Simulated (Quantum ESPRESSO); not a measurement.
**The states of the two spins in Cr3Te4**

Aim: the densities of states of Cr3Te4 in the lowest state of several starts.

Main program and level: Quantum ESPRESSO 7.5; LDA with U = 3.5 eV on Cr d (ortho-atomic projectors); plane waves with GBRV 1.5 LDA potentials, no spin-orbit coupling.

### 1. Set-up

The structure is monoclinic, space group C2/m (No. 12). Conventional cell: a = 14.252 Å, b = 4.003 Å, c = 6.984 Å, α = 90.00°, β = 118.07°, γ = 90.00°. Nearest to Cr lie 6 Te at 2.80 to 2.83 Å. Nearest to Cr lie 6 Te at 2.72 to 2.85 Å. Te has 5 Cr at 2.81 to 2.85 Å nearest. Nearest to Te lie 4 Cr at 2.72 to 2.80 Å. Farther neighbours and most contacts between anions are not listed.

The cell comes from Materials Project 2023-11-01, a database of computed structures, and need not be the stable phase.

### 2. The magnetic state

This state came out lowest in a comparison of starts that is told elsewhere.

pw.in

```
&CONTROL
  calculation = 'scf'
  prefix = 'pwscf'
  outdir = './tmp'
  pseudo_dir = './pseudo'
  disk_io = 'low'
/
&SYSTEM
  ibrav = 0
  celldm(1) = 8
  nat = 7
  ntyp = 2
  ecutwfc = 40
  ecutrho = 280
  nbnd = 53
  occupations = 'smearing'
  smearing = 'fd'
  degauss = 0.00367493
  nspin = 2
  starting_magnetization(1) = 0.2143
  starting_magnetization(2) = 0
/
&ELECTRONS
  conv_thr = 1.4d-08
  electron_maxstep = 150
  mixing_beta = 0.3
/
ATOMIC_SPECIES
Cr     51.9961 cr_lda_v1.5.uspp.F.UPF
Te    127.6000 te_lda_v1.uspp.F.UPF
CELL_PARAMETERS alat
   1.6832492465851   -0.4727373927783    0.0000000000000
   1.6832492465851    0.4727373927783    0.0000000000000
  -0.7761745805561    0.0000000000000    1.4557316848981
ATOMIC_POSITIONS crystal
Cr      0.0000000000    0.0000000000    0.0000000000
Cr      0.7406675000    0.7406675000    0.7228504200
Cr      0.2593325000    0.2593325000    0.2771495800
Te      0.6333312700    0.6333312700    0.9733652000
Te      0.3666687300    0.3666687300    0.0266348000
Te      0.8773875200    0.8773875200    0.5478417500
Te      0.1226124800    0.1226124800    0.4521582500
K_POINTS automatic
6 6 6 0 0 0
HUBBARD {ortho-atomic}
U Cr-3d 3.5000
```

The run is started by

```
$ OMP_NUM_THREADS=1 mpirun -n 4 pw.x -nk 4 -in pw.in > pw.out
```

What it wrote:

```text
Program PWSCF v.7.5 starts

     Message from routine setup:
     using ibrav=0 with symmetry is DISCOURAGED, use correct ibrav instead

     K-points division:     npool     =       4
     Subspace diagonalization in iterative solution of the eigenvalue problem:

     bravais-lattice index     =            0
     lattice parameter (alat)  =       8.0000  a.u.
     unit-cell volume          =    1186.1775 (a.u.)^3
     number of atoms/cell      =            7
     number of atomic types    =            2
     number of electrons       =        66.00
     number of Kohn-Sham states=           53
     kinetic-energy cutoff     =      40.0000  Ry
     charge density cutoff     =     280.0000  Ry
     scf convergence threshold =      1.4E-08
     mixing beta               =       0.3000
     number of iterations used =            8  plain     mixing
     Exchange-correlation= SLA  PZ   NOGX NOGC
                           (   1   1   0   0   0   0   0)
     Hubbard projectors: ortho-atomic
     Hubbard parameters of DFT+U (Dudarev formulation) in eV:
     U(Cr-3d) =  3.5000

     Internal variables: lda_plus_u =T, lda_plus_u_kind = 0

     Internal variables: orbital_resolved =F, hub_pot_fix =F, apply_U = F

     celldm(1)=   8.000000  celldm(2)=   0.000000  celldm(3)=   0.000000
     celldm(4)=   0.000000  celldm(5)=   0.000000  celldm(6)=   0.000000

     crystal axes: (cart. coord. in units of alat)
               a(1) = (   1.683249  -0.472737   0.000000 )
               a(2) = (   1.683249   0.472737   0.000000 )
               a(3) = (  -0.776175   0.000000   1.455732 )

     reciprocal axes: (cart. coord. in units 2 pi/alat)
               b(1) = (  0.297045 -1.057670  0.158380 )
               b(2) = (  0.297045  1.057670  0.158380 )
               b(3) = ( -0.000000  0.000000  0.686940 )

     PseudoPot. # 1 for Cr read from file:
     cr_lda_v1.5.uspp.F.UPF
     Pseudo is Ultrasoft + core correction, Zval = 14.0

     PseudoPot. # 2 for Te read from file:
     te_lda_v1.uspp.F.UPF
     Pseudo is Ultrasoft + core correction, Zval =  6.0

     atomic species   valence    mass     pseudopotential
     Cr               14.00    51.99610     Cr( 1.00)
     Te                6.00   127.60000     Te( 1.00)

     Starting magnetic structure
     atomic species   magnetization
     Cr              0.214
     Te              0.000

      4 Sym. Ops., with inversion, found

   Cartesian axes

     site n.     atom                  positions (alat units)
         1        Cr     tau(   1) = (   0.0000000   0.0000000   0.0000000  )
         2        Cr     tau(   2) = (   1.9323979   0.0000000   1.0522763  )
         3        Cr     tau(   3) = (   0.6579260  -0.0000000   0.4034554  )
         4        Te     tau(   4) = (   1.3766074  -0.0000000   1.4169586  )
         5        Te     tau(   5) = (   1.2137165   0.0000000   0.0387731  )
         6        Te     tau(   6) = (   2.5285029   0.0000000   0.7975106  )
         7        Te     tau(   7) = (   0.0618210  -0.0000000   0.6582211  )

     number of k points=    68  Fermi-Dirac smearing, width (Ry)=  0.0037
                       cart. coord. in units 2pi/alat
        k(    1) = (   0.0000000   0.0000000   0.0000000), wk =   0.0046296
        k(    2) = (   0.0000000   0.0000000   0.1144900), wk =   0.0092593
        k(    3) = (   0.0000000   0.0000000   0.2289799), wk =   0.0092593
        k(    4) = (   0.0000000   0.0000000  -0.3434699), wk =   0.0046296
        k(    5) = (   0.0495074   0.1762783   0.0263966), wk =   0.0185185
        [... 63 further k-points ...]

     Dense  grid:    93851 G-vectors     FFT dimensions: (  75,  75,  72)

     Smooth grid:    40581 G-vectors     FFT dimensions: (  60,  60,  54)

     Check: negative core charge=   -0.000001
     Generating pointlists ...
     new r_m :   0.2654 (alat units)  2.1229 (a.u.) for type    1
     new r_m :   0.2654 (alat units)  2.1229 (a.u.) for type    2

     Initial potential from superposition of free atoms

     starting charge      62.9992, renormalised to      66.0000

     negative rho (up, down):  1.712E-03 1.100E-03

     STARTING HUBBARD OCCUPATIONS:

     =================== HUBBARD OCCUPATIONS ===================
     ------------------------ ATOM    1 ------------------------
     Tr[ns(  1)] (up, down, total) =   3.40000  0.00000  3.40000
     Atomic magnetic moment for atom   1 =   3.40000
     [... lines left out ...]
     ------------------------ ATOM    2 ------------------------
     Tr[ns(  2)] (up, down, total) =   3.40000  0.00000  3.40000
     Atomic magnetic moment for atom   2 =   3.40000
     [... lines left out ...]
     ------------------------ ATOM    3 ------------------------
     Tr[ns(  3)] (up, down, total) =   3.40000  0.00000  3.40000
     Atomic magnetic moment for atom   3 =   3.40000
     [... lines left out ...]
     Number of occupied Hubbard levels =   10.2000

     Atomic wfc used for Hubbard projectors are orthogonalized

     Starting wfcs are   46 randomized atomic wfcs +    7 random wfcs

     Self-consistent Calculation

     iteration #  1     ecut=    40.00 Ry     beta= 0.30
     Davidson diagonalization with overlap
     ethr =  1.00E-02,  avg # of iterations =  5.9

     =================== HUBBARD OCCUPATIONS ===================
     ------------------------ ATOM    1 ------------------------
     Tr[ns(  1)] (up, down, total) =   3.58460  0.23074  3.81534
     Atomic magnetic moment for atom   1 =   3.35386
     [... lines left out ...]
     ------------------------ ATOM    2 ------------------------
     Tr[ns(  2)] (up, down, total) =   3.58225  0.26108  3.84332
     Atomic magnetic moment for atom   2 =   3.32117
     [... lines left out ...]
     ------------------------ ATOM    3 ------------------------
     Tr[ns(  3)] (up, down, total) =   3.58225  0.26108  3.84332
     Atomic magnetic moment for atom   3 =   3.32117
     [... lines left out ...]
     Number of occupied Hubbard levels =   11.5020

     negative rho (up, down):  8.323E-04 2.733E-03

     total energy              =    -631.58211436 Ry
     estimated scf accuracy    <       2.22632969 Ry

     total magnetization       =     9.96 Bohr mag/cell
     absolute magnetization    =    10.72 Bohr mag/cell

     iteration #  2     ecut=    40.00 Ry     beta= 0.30
     Davidson diagonalization with overlap
     ethr =  3.37E-03,  avg # of iterations =  2.0

     negative rho (up, down):  5.615E-05 3.318E-03

     total energy              =    -632.04192314 Ry
     estimated scf accuracy    <       1.15322626 Ry

     total magnetization       =    10.44 Bohr mag/cell
     absolute magnetization    =    12.72 Bohr mag/cell

     [... further iterations left out ...]

     iteration # 14     ecut=    40.00 Ry     beta= 0.30
     Davidson diagonalization with overlap
     ethr =  1.71E-10,  avg # of iterations =  2.0

     negative rho (up, down):  0.000E+00 1.013E-02

     total energy              =    -632.21821244 Ry
     estimated scf accuracy    <       0.00000003 Ry

     total magnetization       =    10.10 Bohr mag/cell
     absolute magnetization    =    13.29 Bohr mag/cell

     iteration # 15     ecut=    40.00 Ry     beta= 0.30
     Davidson diagonalization with overlap
     ethr =  5.02E-11,  avg # of iterations =  2.2

     negative rho (up, down):  0.000E+00 1.013E-02

     Magnetic moment per site  (integrated on atomic sphere of radius R)
     atom   1 (R=0.265)  charge= 12.4682  magn=  3.6828
     atom   2 (R=0.265)  charge= 12.4790  magn=  3.5521
     atom   3 (R=0.265)  charge= 12.4790  magn=  3.5521
     atom   4 (R=0.265)  charge=  3.2541  magn= -0.2379
     atom   5 (R=0.265)  charge=  3.2541  magn= -0.2379
     atom   6 (R=0.265)  charge=  3.2558  magn= -0.2819
     atom   7 (R=0.265)  charge=  3.2558  magn= -0.2819

     End of self-consistent calculation

     =================== HUBBARD OCCUPATIONS ===================
     ------------------------ ATOM    1 ------------------------
     Tr[ns(  1)] (up, down, total) =   4.33215  0.28392  4.61607
     Atomic magnetic moment for atom   1 =   4.04823
     [... lines left out ...]
     ------------------------ ATOM    2 ------------------------
     Tr[ns(  2)] (up, down, total) =   4.23238  0.34533  4.57772
     Atomic magnetic moment for atom   2 =   3.88705
     [... lines left out ...]
     ------------------------ ATOM    3 ------------------------
     Tr[ns(  3)] (up, down, total) =   4.23238  0.34533  4.57772
     Atomic magnetic moment for atom   3 =   3.88705
     [... lines left out ...]
     Number of occupied Hubbard levels =   13.7715

     Number of k-points >= 100: set verbosity='high' to print the bands.

     the Fermi energy is     7.9731 ev

!    total energy              =    -632.21821245 Ry
     estimated scf accuracy    <       0.00000001 Ry
     smearing contrib. (-TS)   =      -0.00156255 Ry
     internal energy E=F+TS    =    -632.21664989 Ry

     The total energy is F=E-TS. E is the sum of the following terms:
     one-electron contribution =    -397.02290693 Ry
     hartree contribution      =     219.90238317 Ry
     xc contribution           =    -124.82002750 Ry
     ewald contribution        =    -330.59677602 Ry
     Hubbard energy            =       0.32067738 Ry

     total magnetization       =    10.10 Bohr mag/cell
     absolute magnetization    =    13.29 Bohr mag/cell

     convergence has been achieved in  15 iterations

=------------------------------------------------------------------------------=
   JOB DONE.
=------------------------------------------------------------------------------=
```

Wall time 4.2 min (4 MPI ranks of Intel Xeon Platinum 8488C (Sapphire Rapids), shared host); peak memory 1.5 GiB.

Spin moment in the atom's sphere by atom:

```csv
atom,spin moment in the atom's sphere (μB)
Cr1,3.68
Cr2,3.55
Cr3,3.55
Te4,-0.24
Te5,-0.24
Te6,-0.28
Te7,-0.28
```

This step gave:

| Quantity | Value |
| --- | --- |
| smearing term TS | 0.02126 eV |
| magnetization | 10.10 μB |
| absolute magnetization | 13.29 μB |
| final state | ferromagnetic |

[end of part 1 of 2]

[Logs and program files are shortened in this print: banners, set-up blocks, solver, clock and traceback lines can be left out without a mark of their own.]

[Logs are printed without paths, hosts, clocks, repeated set-up lines and the standing remarks that a program may print on its own settings, such as how far it seeks lower states.]

[Hosts, paths, dates, database ids (printed as entryN), source tags and the programs' standing remarks are cut or masked in the printed files.]

[Where a cell is said to come from a database of computed structures, the database is the Materials Project.]
